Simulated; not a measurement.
```
! title: Fe3Si (Fm-3m) as a reference phase
! method: plane-wave PAW DFT, r2SCAN; relaxation of a reference phase for chemical potentials; PAW set soft_1
! program: unnamed code
! settings: cutoff 500 eV, 12×12×12 k-mesh, smearing width 0.05 eV, PAW set soft 1, starting moments 4 4 4 0 μB
! cost: 1 run, 42 s in all on 4 threads of Arm Neoverse V1, shared host (the runs of this entry)
! notes: The run is spin-polarised, with a total moment of 6.58 μB a cell (absolute 7.43).
! formation energy from Fe (bcc) and Si (diamond): -0.202 eV/atom
! volume per atom, start and end: 11.14 and 11.12 Å³
! cell vectors at the end, lengths: 3.977, 3.977, 3.977 Å
! total moment per atom: 1.65 μB
CELL_PARAMETERS angstrom
0.00000 2.81243 2.81243
2.81243 0.00000 2.81243
2.81243 2.81243 0.00000
ATOMIC_POSITIONS crystal
Fe 0.75000 0.75000 0.75000
Fe 0.25000 0.25000 0.25000
Fe 0.50000 0.50000 0.50000
Si 0.00000 0.00000 0.00000
```

[Logs are printed without paths, hosts, clocks, repeated set-up lines and the standing remarks that a program may print on its own settings, such as how far it seeks lower states.]

[Hosts, paths, dates, database ids (printed as entryN), source tags and the programs' standing remarks are cut or masked in the printed files.]
